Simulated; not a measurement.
# B_Si (0) in a 54-atom cell of SiC (F-43m)

Aim: the structure, spin and electronic states of B_Si in SiC (F-43m) with charge 0. The model is a cell of 54 host atoms with 1 Si taken out and 1 B put in.

Method: plane-wave PAW DFT, r2SCAN; relaxation and single points of a defect supercell.

## 1. Set-up

The cell holds 54 atoms: 26 Si, 27 C and 1 B. Its edges and angles: a = 9.242 Å, b = 9.242 Å, c = 9.242 Å, α = 60.0°, β = 60.0°, γ = 60.0°. It derives from SiC (space group F-43m). Nearest the centre at fractional (0.333, 0.667, 0.667): B35 at 0.00 Å, C30 at 1.89 Å, C34 at 1.89 Å, C36 at 1.89 Å, C18 at 1.89 Å, Si25 at 3.08 Å, Si23 at 3.08 Å, Si13 at 3.08 Å.

As a file:

```xyz
54
Lattice="0.0000 6.5349 6.5349 6.5349 0.0000 6.5349 6.5349 6.5349 0.0000" Properties=species:S:1:pos:R:3 pbc="T T T"
Si    0.0000    0.0000    0.0000
C     1.0891    1.0891    1.0891
Si    2.1783    2.1783    0.0000
C     3.2674    3.2674    1.0891
Si    4.3566    4.3566    0.0000
C     5.4457    5.4457    1.0891
Si    2.1783    0.0000    2.1783
C     3.2674    1.0891    3.2674
Si    4.3566    2.1783    2.1783
C     5.4457    3.2674    3.2674
Si    6.5349    4.3566    2.1783
C     7.6240    5.4457    3.2674
Si    4.3566    0.0000    4.3566
C     5.4457    1.0891    5.4457
Si    6.5349    2.1783    4.3566
C     7.6240    3.2674    5.4457
Si    8.7132    4.3566    4.3566
C     9.8023    5.4457    5.4457
Si    0.0000    2.1783    2.1783
C     1.0891    3.2674    3.2674
Si    2.1783    4.3566    2.1783
C     3.2674    5.4457    3.2674
Si    4.3566    6.5349    2.1783
C     5.4457    7.6240    3.2674
Si    2.1783    2.1783    4.3566
C     3.2674    3.2674    5.4457
Si    4.3566    4.3566    4.3566
C     5.4457    5.4457    5.4457
Si    6.5349    6.5349    4.3566
C     7.6240    7.6240    5.4457
Si    4.3566    2.1783    6.5349
C     5.4457    3.2674    7.6240
Si    6.5349    4.3566    6.5349
C     7.6240    5.4457    7.6240
B     8.7132    6.5349    6.5349
C     9.8023    7.6240    7.6240
Si    0.0000    4.3566    4.3566
C     1.0891    5.4457    5.4457
Si    2.1783    6.5349    4.3566
C     3.2674    7.6240    5.4457
Si    4.3566    8.7132    4.3566
C     5.4457    9.8023    5.4457
Si    2.1783    4.3566    6.5349
C     3.2674    5.4457    7.6240
Si    4.3566    6.5349    6.5349
C     5.4457    7.6240    7.6240
Si    6.5349    8.7132    6.5349
C     7.6240    9.8023    7.6240
Si    4.3566    4.3566    8.7132
C     5.4457    5.4457    9.8023
Si    6.5349    6.5349    8.7132
C     7.6240    7.6240    9.8023
Si    8.7132    8.7132    8.7132
C     9.8023    9.8023    9.8023
```

Screening for the image-charge correction: ε∞ = 7.06, ε0 = 10.43, computed on the host (DFPT, PBEsol, on the r2SCAN cell), and a cell off the functional's own equilibrium shifts the ionic part.

The cell's shortest repeat is 9.2 Å.

Spin is on, and the cell's moment is fixed at 1 μB.

## 2. Relaxing the atoms, r2SCAN

Each atom starts 0.05 Å or so off its site in a random direction: a symmetric start keeps its symmetry, and would miss off-centre moves and Jahn–Teller distortions. Forces are taken on a 2×2×2 shifted mesh. The electron count is odd, so at least one spin is unpaired; this run locks the moment at 1 μB.

The input, q0_M1.relax/input.yaml:

```yaml
crystal:
  lattice:
    - [0.0, 2.17829624, 2.17829624]
    - [2.17829624, 0.0, 2.17829624]
    - [2.17829624, 2.17829624, 0.0]
  atoms:
    - { symbol: Si, position: [0.0, 0.0, 0.0] }
    - { symbol: C, position: [0.25, 0.25, 0.25] }
  supercell: [3, 3, 3]
  defects: [{ substitution: { at: 34, symbol: B } }]
basis:
  ecutwfc: 500
  xc_grid: 2
hamiltonian:
  xc: r2scan
  pseudopotentials: { kind: paw, paw: { folder: soft_1 } }
kpoints:
  mp_grid: { grid: [2, 2, 2], shift: [0.5, 0.5, 0.5] }
magnetization:
  spin_polarized: true
  initial_magnetization: 1
  spin_locking: { lock_magnetization: hard }
scf:
  occupations: { method: fixed }
  max_iter: 60
output:
  forces: true
  charged_corrections: { epsilon: 7.06, static_epsilon: 10.43 }
relax:
  f_tol: 0.02
  max_steps: 80
  random_displacement: { amplitude: 0.05, seed: 4576 }
checkpoint:
  write: "../q0_M1.relax.run"
  compress: false
  write_wavefunctions: true
  write_every: 100000
```

On the command line:

```console
dft run input.yaml --threads 4 --pin off --max-ram 7536MiB --backend cpu --events-out ev --progress --plain --runs-dir out
```

Numbers of over 12 decimals in the logs are rounded to 6 here.

Log:

```text
[... repeated set-up lines and file paths are left out, and long positions are rounded to six places ...]
Warning: This run holds its total moment fixed (magnetization.spin_locking.lock_magnetization: hard) and mixes its density by anderson or broyden (scf.mixing.algorithm, typed or taken by auto). [...]
Engine: dft, aarch64-unknown-linux-gnu
Pseudopotentials: kind: paw
Pseudopotential: Si, paw, valence charge 4, recommended cutoff 500 eV (meta_gga), soft_1/Si.paw
Pseudopotential: C, paw, valence charge 4, recommended cutoff 500 eV (meta_gga), soft_1/C.paw
Pseudopotential: B, paw, valence charge 3, recommended cutoff 500 eV (meta_gga), soft_1/B.paw
Functional definition: r2SCAN
  parameter k0 = 0.174
  parameter k1 = 0.065
  parameter a1 = 4.9479
  exchange = r2scan_x(k0 = k0, k1 = k1, a1 = a1)
  correlation = r2scan_c
Crystal: 54 atoms, lattice volume = 558.142 Å³
Basis set: ecut = 500 eV, 14163 PW (Γ), exchange–correlation on 144×144×144 points (8 copies of the dense FFT grid, shifted against one another)
Bands: 162, of which v1, the nominal top of the filled ones, is band 108 counted from 1 (107 counted from 0)
Symmetry: 1 space group operations
k-points: 4 of 8 (time reversal used)
Non-local potential: Si, projectors of the file, l = 0: 2, l = 1: 2, l = 2: 1
Non-local potential: C, projectors of the file, l = 0: 2, l = 1: 2, l = 2: 1
Non-local potential: B, projectors of the file, l = 0: 2, l = 1: 2, l = 2: 1
PAW form: soft (Blöchl's): semilocal exchange-correlation on the pseudo side does not see the compensation charge
PAW frozen core: Si, regenerated for the run's functional (the file was generated under x = pbe(κ = 0.804, μ = 0.219515), c = pbe(β = 0.066725))
PAW frozen core: C, regenerated for the run's functional (the file was generated under x = pbe(κ = 0.804, μ = 0.219515), c = pbe(β = 0.066725))
PAW frozen core: B, regenerated for the run's functional (the file was generated under x = pbe(κ = 0.804, μ = 0.219515), c = pbe(β = 0.066725))
PAW one-centre angular grid: Si, 302 points (default); XC on 160 Gauss nodes
PAW one-centre angular grid: C, 302 points (default); XC on 219 of its mesh's 2255 points in the sphere
PAW one-centre angular grid: B, 302 points (default); XC on 223 of its mesh's 2233 points in the sphere
Initial density: superposition of atomic densities (chi_scale 0.1, normalization cell)
Starting moments: Σ|m| = 1 μB on 54 of 54 sites
Initial wavefunctions: pseudopotential atomic-orbital guess
Functional: x = r2scan, c = r2scan; τ floored in thin density (d = 2e-4 eV/Å³)
SCF iter   1: F=—  HF=-23613.766520 eV  |F-HF|=—  |Δ(HF+E_count)|=         —  Δρ=7.17e-2 (↑7.17e-2 ↓7.03e-2)  dr2=1.39e2  dr2_τ=3.65e0  dr2_m=2.45e-2  M=1.000 μB ∫|m|=1.002 μB  β_m=1.20  ethr=3.10e-3  ⟨swp⟩=5.0  Hψ=4534  notcnv=0  defer=408
preconditioner: auto → Resta (q_TF=auto, 2.327 Å⁻¹)  ε∞=3.9  [insulator: Δε(μ)=0.014 eV  Ē_g=13.605 eV  n_scr=112 (ndim 8)  ℏωp=23.0 eV  f_vac=0.000  ε∞_Penn≈3.9]
spin=Collinear: Resta preconditioning applied to the charge; magnetization (m = ρ↑ − ρ↓) channel mixes plain (no charge-response kernel on spin).
SCF iter   2: F=—  HF=-23586.414826 eV  |F-HF|=—  |Δ(HF+E_count)|=    2.74e1  Δρ=4.16e-2 (↑4.16e-2 ↓4.13e-2)  dr2=4.57e1  dr2_τ=1.88e-1  dr2_m=5.27e-4  M=1.000 μB ∫|m|=1.128 μB  β_m=1.20  ethr=3.10e-3  ⟨swp⟩=3.0  Hψ=2268  notcnv=0  defer=414  κ⁻¹=1.0e0(r=1)
SCF iter   3: F=—  HF=-23577.950156 eV  |F-HF|=—  |Δ(HF+E_count)|=    8.46e0  Δρ=1.58e-2 (↑1.58e-2 ↓1.58e-2)  dr2=3.92e0  dr2_τ=1.75e-2  dr2_m=9.85e-4  M=1.000 μB ∫|m|=1.199 μB  β_m=1.20  ethr=3.10e-3  ⟨swp⟩=3.0  Hψ=1836  notcnv=0  defer=414  κ⁻¹=6.1e-2(r=2)
SCF iter   4: F=—  HF=-23578.318328 eV  |F-HF|=—  |Δ(HF+E_count)|=   3.68e-1  Δρ=1.04e-2 (↑1.04e-2 ↓1.04e-2)  dr2=1.39e0  dr2_τ=7.40e-3  dr2_m=6.45e-5  M=1.000 μB ∫|m|=1.170 μB  β_m=1.20  ethr=1.83e-3  ⟨swp⟩=2.9  Hψ=1933  notcnv=0  defer=413  κ⁻¹=3.8e-3(r=3)
SCF iter   5: F=—  HF=-23578.545956 eV  |F-HF|=—  |Δ(HF+E_count)|=   2.28e-1  Δρ=1.36e-3 (↑1.20e-3 ↓1.36e-3)  dr2=3.67e-2  dr2_τ=3.96e-4  dr2_m=4.85e-4  M=1.000 μB ∫|m|=1.131 μB  β_m=1.20  ethr=6.46e-4  ⟨swp⟩=3.0  Hψ=1793  notcnv=0  defer=415  κ⁻¹=8.0e-5(r=4)
SCF iter   6: F=—  HF=-23578.547770 eV  |F-HF|=—  |Δ(HF+E_count)|=   1.81e-3  Δρ=6.67e-4 (↑6.67e-4 ↓6.34e-4)  dr2=8.17e-3  dr2_τ=7.46e-5  dr2_m=9.18e-5  M=1.000 μB ∫|m|=1.146 μB  β_m=1.20  ethr=1.71e-5  ⟨swp⟩=2.0  Hψ=1638  notcnv=0  defer=420  κ⁻¹=4.9e-5(r=5)
SCF iter   7: F=—  HF=-23578.549047 eV  |F-HF|=—  |Δ(HF+E_count)|=   1.28e-3  Δρ=4.05e-4 (↑3.65e-4 ↓4.05e-4)  dr2=2.00e-3  dr2_τ=1.67e-5  dr2_m=4.91e-5  M=1.000 μB ∫|m|=1.150 μB  β_m=1.20  ethr=3.80e-6  ⟨swp⟩=3.0  Hψ=2159  notcnv=0  defer=420  κ⁻¹=9.4e-6(r=6)
SCF iter   8: F=—  HF=-23578.549518 eV  |F-HF|=—  |Δ(HF+E_count)|=   4.72e-4  Δρ=2.25e-4 (↑2.23e-4 ↓2.25e-4)  dr2=6.73e-4  dr2_τ=3.88e-6  dr2_m=2.75e-6  M=1.000 μB ∫|m|=1.146 μB  β_m=1.20  ethr=9.30e-7  ⟨swp⟩=2.0  Hψ=1623  notcnv=0  defer=420  κ⁻¹=3.8e-6(r=7)
SCF iter   9: F=—  HF=-23578.549824 eV  |F-HF|=—  |Δ(HF+E_count)|=   3.06e-4  Δρ=6.47e-5 (↑5.80e-5 ↓6.47e-5)  dr2=5.85e-5  dr2_τ=3.95e-7  dr2_m=1.67e-6  M=1.000 μB ∫|m|=1.146 μB  β_m=1.20  ethr=3.13e-7  ⟨swp⟩=2.4  Hψ=1729  notcnv=0  defer=420  κ⁻¹=3.8e-7(r=8)
SCF iter  10: F=—  HF=-23578.549848 eV  |F-HF|=—  |Δ(HF+E_count)|=   2.40e-5  Δρ=2.33e-5 (↑2.31e-5 ↓2.33e-5)  dr2=9.73e-6  dr2_τ=8.71e-8  dr2_m=2.17e-7  M=1.000 μB ∫|m|=1.146 μB  β_m=1.20  ethr=4.65e-9  ⟨swp⟩=4.0  Hψ=3720  notcnv=0  κ⁻¹=3.5e-7(r=8)
SCF iter  11: F=—  HF=-23578.549848 eV  |F-HF|=—  |Δ(HF+E_count)|=   1.62e-7  Δρ=1.04e-5 (↑9.61e-6 ↓1.04e-5)  dr2=1.56e-6  dr2_τ=1.35e-8  dr2_m=3.94e-8  M=1.000 μB ∫|m|=1.146 μB  β_m=1.20  ethr=4.53e-9  ⟨swp⟩=3.0  Hψ=3033  notcnv=0  κ⁻¹=6.5e-7(r=8)
SCF iter  12: F=-23578.549848 eV  HF=-23578.549848 eV  |F-HF|=2.20e-8  |Δ(HF+E_count)|=   1.09e-8  Δρ=6.29e-6 (↑6.29e-6 ↓6.16e-6)  dr2=5.93e-7  dr2_τ=3.80e-9  dr2_m=2.17e-9  M=1.000 μB ∫|m|=1.146 μB  ethr=7.25e-10  ⟨swp⟩=3.0  Hψ=2735  notcnv=0
SCF 1 converged in 12 iterations: F = -23578.549848 eV  dr2 = 5.93e-7
  greatest PAW one-centre occupation: 0.664 electrons in one spin orbital (limit 2), on the C atom at site 37 (counted from 0), in its partial waves of l = 0
relax step   1: F+E_penalty+E_count = -23578.54984780 eV  Δ(F+E_penalty+E_count) = +0.000e0 eV  max|allowed force component| = 2.085e0 eV/Å  Δτ_max = 0.0000 Å  (12 SCF iters, dr2 threshold 1.00e-5 eV, accepted)
[... the SCF cycles and remarks between the steps are left out from here to the last step ...]
relax step   2: F+E_penalty+E_count = -23580.10613232 eV  Δ(F+E_penalty+E_count) = -1.556e0 eV  max|allowed force component| = 1.234e0 eV/Å  Δτ_max = 0.1142 Å  (8 SCF iters, dr2 threshold 1.00e-4 eV, accepted)
relax step   3: F+E_penalty+E_count = -23580.57116472 eV  Δ(F+E_penalty+E_count) = -4.650e-1 eV  max|allowed force component| = 1.730e-1 eV/Å  Δτ_max = 0.0589 Å  (8 SCF iters, dr2 threshold 9.52e-5 eV, accepted)
relax step   4: F+E_penalty+E_count = -23580.57091043 eV  Δ(F+E_penalty+E_count) = +2.543e-4 eV  max|allowed force component| = 1.882e-1 eV/Å  Δτ_max = 0.0213 Å  (8 SCF iters, dr2 threshold 1.87e-6 eV, rejected (line search))
relax step   5: F+E_penalty+E_count = -23580.57646088 eV  Δ(F+E_penalty+E_count) = -5.296e-3 eV  max|allowed force component| = 5.204e-2 eV/Å  Δτ_max = 0.0105 Å  (10 SCF iters, accepted)
relax step   6: F+E_penalty+E_count = -23580.57702831 eV  Δ(F+E_penalty+E_count) = -5.674e-4 eV  max|allowed force component| = 4.830e-3 eV/Å  Δτ_max = 0.0057 Å  (8 SCF iters, accepted)
relax step   7: F+E_penalty+E_count = -23580.57703990 eV  Δ(F+E_penalty+E_count) = -1.159e-5 eV  max|allowed force component| = 2.119e-3 eV/Å  Δτ_max = 0.0005 Å  (6 SCF iters, accepted)
relax step   8: F+E_penalty+E_count = -23580.57704180 eV  Δ(F+E_penalty+E_count) = -1.895e-6 eV  max|allowed force component| = 1.308e-3 eV/Å  Δτ_max = 0.0002 Å  (5 SCF iters, accepted)
relax step   9: F+E_penalty+E_count = -23580.57704287 eV  Δ(F+E_penalty+E_count) = -1.069e-6 eV  max|allowed force component| = 1.103e-3 eV/Å  Δτ_max = 0.0002 Å  (5 SCF iters, accepted)
SCF iter   1: F=—  HF=-23580.577043 eV  |F-HF|=—  |Δ(HF+E_count)|=         —  Δρ=2.33e-5 (↑9.47e-6 ↓2.33e-5)  dr2=4.24e-6  dr2_τ=4.51e-7  dr2_m=4.46e-7  M=1.000 μB ∫|m|=1.156 μB  β_m=1.20  ethr=1.86e-8  ⟨swp⟩=4.0  Hψ=2446  notcnv=0  defer=386
SCF iter   2: F=—  HF=-23580.577045 eV  |F-HF|=—  |Δ(HF+E_count)|=   1.09e-6  Δρ=1.60e-5 (↑1.06e-5 ↓1.60e-5)  dr2=2.95e-6  dr2_τ=5.29e-9  dr2_m=5.54e-8  M=1.000 μB ∫|m|=1.156 μB  β_m=1.20  ethr=1.97e-9  ⟨swp⟩=2.0  Hψ=2066  notcnv=0  defer=386  κ⁻¹=1.0e0(r=1)
SCF iter   3: F=—  HF=-23580.577044 eV  |F-HF|=—  |Δ(HF+E_count)|=   4.04e-7  Δρ=8.34e-6 (↑8.34e-6 ↓7.05e-6)  dr2=8.85e-7  dr2_τ=2.18e-9  dr2_m=2.70e-9  M=1.000 μB ∫|m|=1.156 μB  β_m=1.20  ethr=1.37e-9  ⟨swp⟩=2.0  Hψ=1625  notcnv=0  defer=386  κ⁻¹=2.9e-1(r=2)
SCF iter   4: F=—  HF=-23580.577044 eV  |F-HF|=—  |Δ(HF+E_count)|=   1.20e-7  Δρ=2.61e-6 (↑2.61e-6 ↓1.77e-6)  dr2=4.85e-8  dr2_τ=5.07e-10  dr2_m=1.02e-8  M=1.000 μB ∫|m|=1.156 μB  β_m=1.20  ethr=4.65e-11  ⟨swp⟩=3.0  Hψ=4592  notcnv=0  κ⁻¹=2.1e-2(r=3)
SCF iter   5: F=-23580.577044 eV  HF=-23580.577044 eV  |F-HF|=5.17e-10  |Δ(HF+E_count)|=   3.42e-8  Δρ=8.35e-7 (↑7.52e-7 ↓8.35e-7)  dr2=9.78e-9  dr2_τ=5.89e-11  dr2_m=1.06e-10  M=1.000 μB ∫|m|=1.156 μB  ethr=2.26e-11  ⟨swp⟩=4.0  Hψ=3583  notcnv=0
SCF 10 converged in 5 iterations: F = -23580.577044 eV  dr2 = 9.78e-9
relax step  10: F+E_penalty+E_count = -23580.57704410 eV  Δ(F+E_penalty+E_count) = -1.237e-6 eV  max|allowed force component| = 9.309e-4 eV/Å  Δτ_max = 0.0005 Å  (5 SCF iters, accepted)
NSCF: frozen V_eff on 4 k-points
the band table was solved once a step of the walk had ended and its energy, with any forces and stress, was formed, with the checks that follow a solve (7623 applications of the Hamiltonian). They found nothing against the state; [...]
iter 1 solved again at ethr=4.54e-12 eV; its pass at ethr=3.10e-3 eV (dr2=9.76e-9 eV) is discarded
SCF iter   1: F=—  HF=-23580.577044 eV  |F-HF|=—  |Δ(HF+E_count)|=         —  Δρ=8.35e-7 (↑7.51e-7 ↓8.35e-7)  dr2=9.77e-9  dr2_τ=5.89e-11  dr2_m=1.06e-10  M=1.000 μB ∫|m|=1.156 μB  β_m=1.20  ethr=4.54e-12  ⟨swp⟩=1.0  Hψ=3624  notcnv=0
SCF iter   2: F=-23580.577044 eV  HF=-23580.577044 eV  |F-HF|=7.86e-10  |Δ(HF+E_count)|=  8.73e-10  Δρ=6.13e-7 (↑5.63e-7 ↓6.13e-7)  dr2=4.57e-9  dr2_τ=1.99e-11  dr2_m=1.72e-11  M=1.000 μB ∫|m|=1.156 μB  ethr=4.54e-12  ⟨swp⟩=2.4  Hψ=2185  notcnv=0
SCF 11 converged in 2 iterations: F = -23580.577044 eV  dr2 = 4.57e-9
NSCF: frozen V_eff on 4 k-points
the band table was solved once a step of the walk had ended and its energy, with any forces and stress, was formed, with the checks that follow a solve (4807 applications of the Hamiltonian). They found nothing against the state; [...]
SCF converged after 2 iterations
Stability not checked: this state was not tested for a lower state beside it, because the mixer in use, unlike msr1, does not test its closes by its own steps (another_mixer; see scf.mixing.algorithm and scf.lower_state_search)
Magnetization: 1.0000 μB (108.0000 up, 107.0000 down)
Absolute magnetization: 1.1592 μB (∫|ρ↑−ρ↓|, with the PAW one-centre terms)
Spin contamination: 0.0011 ħ² per cell (⟨S²⟩ above its minimum at these occupations)
Per-site moments (μB) at R_I (Å): [(0.000565856, 0.777532), (0.013972, 0.777532), (0.00044878, 0.776625), [... 51 left out ...]
Free energy (F): -23580.577044 eV
Harris-Foulkes:  -23580.577044 eV  (|F-HF|=7.86e-10)
Internal energy: -23580.577044 eV  (E = F + TS)
E sigma→0 (E₀):  -23580.577044 eV
Fermi energy:    9.262566 (↑ 9.191700, ↓ 9.262566) eV
--- Per-component energies (eV) ---
  E_band       = 653.670748
  E_kinetic    = 3591.782051
  E_local      = -2572.283446  (includes V_loc(G=0)·N_el)
  E_nonlocal   = 1173.371544
  E_hartree    = 862.060710
  E_xc         = -2708.716810
  E_vxc        = -3158.576891  (∫ρ·V_xc dr)
  E_paw        = -16297.330685  (= ΣΔE_a)
  E_vpaw       = -252.205105  (= ΣTr[D̂ρ^β])
  E_aug_tail   = 0.000383  (compensation charges beyond the density's cutoff)
  E_vtau       = 147.460787  (kinetic-family band-sum trace: ∫τ·v_τ [+ j·A + Jᵃ·Aᵃ] dr)
  E_ewald      = -7626.786194
  E_core_change = -2.674598  (= ΣΔE_core)
  E_smearing   = -0.000000  (= −TS)
  E_closure    = 0.000000  (closes the sum)
  Σ components = -23580.577044   (vs F -23580.577044, Δ=0.00e0)
--- Forces (eV/Å), atoms counted from 1 ---
  atom   1  Si     0.00034128     0.00020371     0.00006526
  atom   2  C     -0.00026857     0.00009466    -0.00030762
  [... 2 atoms left out ...]
  atom   5  Si     0.00003109     0.00006491    -0.00007476
  [... 7 atoms left out ...]
  atom  13  Si     0.00015145    -0.00017850     0.00070196
  [... 4 atoms left out ...]
  atom  18  C      0.00045880    -0.00012293    -0.00091018
  [... 4 atoms left out ...]
  atom  23  Si    -0.00011828     0.00021340    -0.00009013
  [... 6 atoms left out ...]
  atom  30  C      0.00077114    -0.00057897    -0.00029315
  atom  31  Si     0.00014841    -0.00056890     0.00030794
  [... 2 atoms left out ...]
  atom  34  C      0.00007134    -0.00052597    -0.00031487
  atom  35  B     -0.00062602     0.00051479     0.00034471
  atom  36  C      0.00027533     0.00061708     0.00002039
  [... 16 atoms left out ...]
  atom  53  Si     0.00052234    -0.00076620    -0.00003801
  [... 1 atom left out ...]
  max |Σ_I F_I| component: 1.94e-3 eV/Å
--- Band table (eV; the first three rows and the last of 8) ---
  k-point 0 ↑: bands = ["-6.8124", "-5.7215", "-5.0468", "-5.0463", [... 154 left out ...] "17.6887", "17.7416", "18.1176", "18.1187"]
  k-point 1 ↑: bands = ["-6.4470", "-6.0753", "-5.7150", "-5.3766", [... 154 left out ...] "17.7739", "17.8569", "17.8702", "17.9524"]
  [... further k-points left out ...]
--- Relaxed structure (10 steps of the walk, 9 accepted, 0 SCFs on fresh bases) ---
  F+E_penalty+E_count = -23580.57704410 eV   max|allowed force component| = 9.309e-4 eV/Å
  atoms:
    - { symbol: Si, position: [0.000571, -0.000309, 1.7050740286643897e-5] }
    - { symbol: C, position: [0.083736, 0.083002, 0.083338] }
    [... 2 atoms left out ...]
    - { symbol: Si, position: [0.004071, -0.003849, 0.666916] }
    [... 7 atoms left out ...]
    - { symbol: Si, position: [0.003949, 0.666903, -0.003771] }
    [... 4 atoms left out ...]
    - { symbol: C, position: [0.098450, 0.744400, 0.745193] }
    [... 4 atoms left out ...]
    - { symbol: Si, position: [0.334085, -0.003792, 0.666957] }
    [... 6 atoms left out ...]
    - { symbol: C, position: [0.412555, 0.429522, 0.745396] }
    - { symbol: Si, position: [0.333930, 0.666931, -0.003792] }
    [... 2 atoms left out ...]
    - { symbol: C, position: [0.412356, 0.744401, 0.431272] }
    - { symbol: B, position: [0.333921, 0.669650, 0.666857] }
    - { symbol: C, position: [0.411768, 0.744206, 0.744622] }
    [... 16 atoms left out ...]
    - { symbol: Si, position: [0.663344, 0.666924, 0.666795] }
    [... 1 atom left out ...]
```

Run time: 8.6 min. Hardware: 4 threads of Arm Neoverse V1, shared host; peak memory 3.2 GiB; 34 min of CPU time.

Step by step:

```
step  energy less that of the first step (eV)  largest force component (eV/Å)
   1                                   0.0000                          2.0846
   2                                  -1.5563                          1.2340
   3                                  -2.0213                          0.1730
   4                                  -2.0211                          0.1882
   5                                  -2.0266                          0.0520
   6                                  -2.0272                          0.0048
   7                                  -2.0272                          0.0021
   8                                  -2.0272                          0.0013
   9                                  -2.0272                          0.0011
  10                                  -2.0272                          0.0009
```

Relaxation step 4 was tried and not accepted.

The atoms that moved most (Å, from the sites as typed, ahead of the random displacement, the mean shift of all atoms taken out):

```
atom      dx      dy      dz  length
 C36  -0.072  -0.070  -0.071   0.123
 C18  -0.067   0.064   0.061   0.111
 C34   0.060   0.064  -0.066   0.110
 C30   0.055  -0.060   0.056   0.099
Si17   0.004   0.026   0.027   0.038
Si33   0.027   0.026   0.004   0.038
Si29   0.026   0.003   0.026   0.037
Si25   0.001  -0.025   0.026   0.036
```

The largest force component ends at 0.0009 eV/Å, within the tolerance of 0.02 eV/Å. The energy fell by 2.03 eV, counted from the randomly displaced start.

Neighbours of B35 at the end:

```
atom  distance (Å)
 C36         1.737
 C18         1.777
 C34         1.778
 C30         1.812
Si23         3.019
Si31         3.031
Si53         3.032
 Si5         3.033
Si21         3.033
Si13         3.047
Si51         3.048
Si25         3.059
Si47         3.060
Si17         3.060
Si33         3.060
Si29         3.075
```

(Part 1 of 2 ends here.)

[Logs are printed without paths, hosts, clocks, repeated set-up lines and the standing remarks that a program may print on its own settings, such as how far it seeks lower states.]

[Hosts, paths, dates, database ids (printed as entryN), source tags and the programs' standing remarks are cut or masked in the printed files.]

[A defect's name tells the site on which it was built; relaxed atoms can leave that site.]

[For some hosts the program warned that the k-mesh of the response run may be too coarse for force constants and the static dielectric constant; such warnings are not shown here.]
